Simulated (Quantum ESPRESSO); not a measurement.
# Bands by layer and vacuum level of monolayer T-TaS2, strain -2 %, part 3 of 3

How far below the vacuum do the levels of monolayer T-TaS2, strain -2 % lie, and where along the normal do they sit? The plain 1×1 cell leaves out the charge-density wave that the real sheet forms. Spin–orbit coupling is left out of the bands unless a step names it.

Quantum ESPRESSO 7.5; DFT, PBEsol, plane waves, ultrasoft GBRV pseudopotentials, scalar-relativistic.

So far: Starting point; Self-consistent run; Planar potential and vacuum level; Bands by layer.

## Step 4: Bands by layer (continued)

A(k,E), top over k along the path and E. Zero: Fermi level.

Ten even steps from '_' (0.01 eV⁻¹) to '@' (2.60 eV⁻¹), each cell a mean:
```
--..________::..__..--**%%##==::::::--==--......--::____..--
__..::..____..==++++====::--==--....::______________::::____
______..::::..________________..::..________..______________
________________________________________....________..______
______________..____________________..::..____________..::..
==::____________....____________::--::____________________--
__..------::::::::--::______::--..______________________..__
________..::::......--==--==::________________________..____
______________________..::........________________..::______
______________________++****..____......________....________
__________________..==..__..==--..______..::::::..__________
____________--------::______..::==++--------====..__________
______..----....==++--::..::--==..::----..______::..________
__..----..__--==::____..::..____::______----------++==--..__
@@##--..--**--..::::::::::::..::--==::::::::........----##@@
..--++%%++____::____........::____....__::----::--==++**--..
__..--....----__....__________..::..----::..::----::..::::__
++==::::--++++--__________________::::------------------==++
====------____..::..____________::::::::..______________--==
__________________..::::::::::::________....________..--..__
__________________________________________..::::::::..______
____________________________________________________________
```
Columns: k along the path (Å⁻¹) from 0 to 3.02; rows upwards: E (eV) from -7.7 to 4.59.

A(k,E), middle over k along the path and E. Zero: Fermi level.

Values in eV⁻¹, 12 rows by 16 columns, each cell a mean:
```
0.9 0.4 0.2 0.7 1.0 1.1 1.3 1.2 0.8 1.0 1.1 0.4 0.5 0.7 0.7 0.9
0.1 1.6 1.9 1.0 0.3 0.2 0.1 0.1 0.6 0.4 0.2 1.7 2.4 2.1 0.9 0.1
1.7 0.2 0.1 0.7 0.7 0.1 0.0 0.0 0.2 1.3 2.0 0.8 0.2 0.5 1.5 2.2
1.2 1.7 1.4 0.9 1.1 1.4 0.4 1.0 1.5 0.5 0.1 0.0 0.0 0.0 0.3 0.8
0.0 0.1 0.3 0.9 0.8 1.0 2.3 1.4 0.8 0.4 0.1 0.0 0.0 0.3 0.5 0.0
0.0 0.0 0.0 0.0 0.1 0.5 0.3 0.5 0.3 0.5 0.7 0.7 0.6 0.3 0.0 0.0
0.0 0.0 0.2 0.2 0.6 0.5 0.1 0.3 0.6 0.6 0.4 0.3 0.2 0.1 0.0 0.0
0.5 0.4 0.3 0.8 0.6 0.4 0.6 0.4 0.6 0.6 0.4 0.4 0.4 0.5 0.5 0.4
0.7 1.0 1.0 0.3 0.5 1.1 1.2 1.2 0.6 0.4 0.7 0.9 0.9 0.9 1.0 0.7
0.7 0.6 0.9 1.4 0.8 0.1 0.0 0.1 0.4 1.1 0.7 0.4 0.3 0.3 0.3 0.7
0.2 0.3 0.1 0.1 0.5 0.8 0.8 0.8 0.8 0.3 0.5 0.3 0.1 0.1 0.3 0.2
0.0 0.0 0.0 0.0 0.0 0.0 0.1 0.1 0.0 0.0 0.0 0.2 0.4 0.3 0.0 0.0
```
Columns: k along the path (Å⁻¹) from 0 to 3.02; rows upwards: E (eV) from -7.7 to 4.59.

Peaks of A(k,E) at the labelled points: for each region the eleven nearest the zero at most, each over 6 % of that point's highest, and the highest may be left out; weight and spread sum the levels within three half widths or 0.3 eV, so near peaks share levels. Peaks of the spectral function, the first 40 of 60 rows:

| point | weight on | E (eV) | A (1/eV) | weight near the peak | rms spread of levels (eV) |
| --- | --- | --- | --- | --- | --- |
| K | total | -5.42 | 17.65 | 6 | 0.07 |
| K | total | -3.66 | 18.32 | 6 | 0.059 |
| K | total | 1.66 | 22.99 | 6 | 0.015 |
| K | total | 4.6 | 15.93 | 4 | 0 |
| K | top | -5.56 | 3.601 | 1.721 | 0.071 |
| K | top | -5.42 | 4.874 | 1.721 | 0.071 |
| K | top | -3.66 | 5.284 | 1.878 | 0.062 |
| K | top | -3.56 | 4.553 | 1.878 | 0.062 |
| K | top | 1.66 | 3.156 | 0.805 | 0.011 |
| K | top | 4.6 | 2.986 | 0.75 | 0 |
| K | middle | -5.42 | 3.165 | 0.963 | 0.061 |
| K | middle | -3.66 | 4.687 | 1.256 | 0.034 |
| K | middle | 1.66 | 12.32 | 3.234 | 0.015 |
| K | middle | 4.6 | 6.591 | 1.655 | 0 |
| Γ | total | -6.48 | 7.943 | 2 | 0 |
| Γ | total | -3.72 | 16 | 4 | 0 |
| Γ | total | -2.78 | 8.119 | 2 | 0 |
| Γ | total | -0.5 | 16 | 4 | 0 |
| Γ | total | 0.22 | 23.85 | 6 | 0.007 |
| Γ | total | 4.16 | 17.35 | 6 | 0.089 |
| Γ | total | 4.34 | 11.03 | 6 | 0.089 |
| Γ | top | -6.48 | 1.847 | 0.465 | 0 |
| Γ | top | -3.72 | 2.534 | 0.631 | 0 |
| Γ | top | -2.78 | 2.366 | 0.587 | 0 |
| Γ | top | -0.5 | 5.772 | 1.462 | 0 |
| Γ | top | 0.22 | 2.852 | 0.703 | 0.007 |
| Γ | top | 4.16 | 4.948 | 1.629 | 0.086 |
| Γ | top | 4.34 | 2.784 | 1.629 | 0.086 |
| Γ | middle | -6.48 | 3.462 | 0.872 | 0 |
| Γ | middle | -3.72 | 6.942 | 1.741 | 0 |
| Γ | middle | -2.78 | 1.233 | 0.294 | 0 |
| Γ | middle | -0.5 | 0.892 | 0.187 | 0 |
| Γ | middle | 0.22 | 11.99 | 3.045 | 0.006 |
| Γ | middle | 4.16 | 5.526 | 1.43 | 0.036 |
| M | total | -7 | 7.973 | 2 | 0 |
| M | total | -5 | 8.188 | 2 | 0 |
| M | total | -4.5 | 8.306 | 2 | 0 |
| M | total | -3.84 | 8.177 | 2 | 0 |
| M | total | -2.84 | 8.113 | 2 | 0 |
| M | total | -1.8 | 8.145 | 2 | 0 |

States with weight above 0.08 nearest the zero at K of the zone, within the window kept, -7.0 to 4.6 eV (levels that the program groups as degenerate share a row):

| E (eV) | weight, total | weight, top | weight, middle | spin |
| --- | --- | --- | --- | --- |
| -3.67 | 2.00 | 0.54 | 0.58 | down |
| -3.67 | 2.00 | 0.54 | 0.58 | up |
| -3.54 | 1.00 | 0.40 | 0.05 | down |
| -3.54 | 1.00 | 0.40 | 0.05 | up |
| 1.66 | 2.00 | 0.35 | 1.00 | up |
| 1.66 | 2.00 | 0.35 | 1.00 | down |
| 1.69 | 1.00 | 0.06 | 0.62 | down |
| 1.69 | 1.00 | 0.06 | 0.62 | up |
| 4.60 | 2.00 | 0.38 | 0.83 | down |
| 4.60 | 2.00 | 0.38 | 0.83 | up |

States with weight above 0.08 nearest the zero at Γ of the zone, within the window kept, -7.0 to 4.6 eV (levels that the program groups as degenerate share a row):

| E (eV) | weight, total | weight, top | weight, middle | spin |
| --- | --- | --- | --- | --- |
| -3.72 | 2.00 | 0.32 | 0.87 | up |
| -3.72 | 2.00 | 0.32 | 0.87 | down |
| -2.78 | 1.00 | 0.29 | 0.15 | down |
| -2.78 | 1.00 | 0.29 | 0.15 | up |
| -0.51 | 2.00 | 0.73 | 0.09 | down |
| -0.51 | 2.00 | 0.73 | 0.09 | up |
| 0.21 | 2.00 | 0.14 | 1.23 | up |
| 0.21 | 2.00 | 0.14 | 1.23 | down |
| 0.22 | 1.00 | 0.22 | 0.29 | up |
| 0.23 | 1.00 | 0.22 | 0.29 | down |

States with weight above 0.08 nearest the zero at M of the zone, within the window kept, -7.0 to 4.6 eV (levels that the program groups as degenerate share a row):

| E (eV) | weight, total | weight, top | weight, middle | spin |
| --- | --- | --- | --- | --- |
| -2.84 | 1.00 | 0.30 | 0.20 | down |
| -2.84 | 1.00 | 0.30 | 0.20 | up |
| -1.79 | 1.00 | 0.36 | 0.07 | down |
| -1.79 | 1.00 | 0.36 | 0.07 | up |
| -1.27 | 1.00 | 0.20 | 0.33 | up |
| -1.27 | 1.00 | 0.20 | 0.33 | down |
| 2.86 | 1.00 | 0.01 | 0.85 | down |
| 2.86 | 1.00 | 0.01 | 0.85 | up |
| 3.46 | 1.00 | 0.07 | 0.61 | down |
| 3.46 | 1.00 | 0.07 | 0.61 | up |

## Step 5: Results

- work function: 5.05 eV

**Reading.** The Fermi level of monolayer T-TaS2, strain -2 % lies 5.05 eV below the vacuum. This material forms a charge-density wave below an ordering temperature, which the 1×1 cell can't hold. The strain counts from the parent's lattice, not from this functional's own. Small or evenly spaced maxima in the DOS and spectra can be ripples of the k-mesh. Spin–orbit coupling is left out, which matters for the heavy atoms here.

Run times and hardware (TaS2, 3 atoms, cutoff 544.2 eV), on shared hosts:

| program | run | level | k-mesh | hardware | wall time |
| --- | --- | --- | --- | --- | --- |
| Quantum ESPRESSO's pw.x | SCF | PBEsol, spin-polarised | 12×12×1 | 8 MPI ranks of Arm Neoverse V1 | 21 s |
| Quantum ESPRESSO's pp.x and average.x | post-processing | PBEsol | 12×12×1 | 1 thread of Arm Neoverse V1 | 2.2 s |
| Quantum ESPRESSO's pw.x | bands at fixed density | PBEsol, spin-polarised | – | 8 MPI ranks of Arm Neoverse V1 | 22 s |

Each time is that of one step. Some steps read the files of earlier runs, which need not all be listed here.

[Logs are printed without paths, hosts, clocks, repeated set-up lines and the standing remarks that a program may print on its own settings, such as how far it seeks lower states.]

[Hosts, paths, dates, database ids (printed as entryN), source tags and the programs' standing remarks are cut or masked in the printed files.]

[Maps of the electrostatic potential energy from the unnamed code leave out the sawtooth potential of an applied field or a dipole correction, so their vacuum need not be flat; work functions include it.]
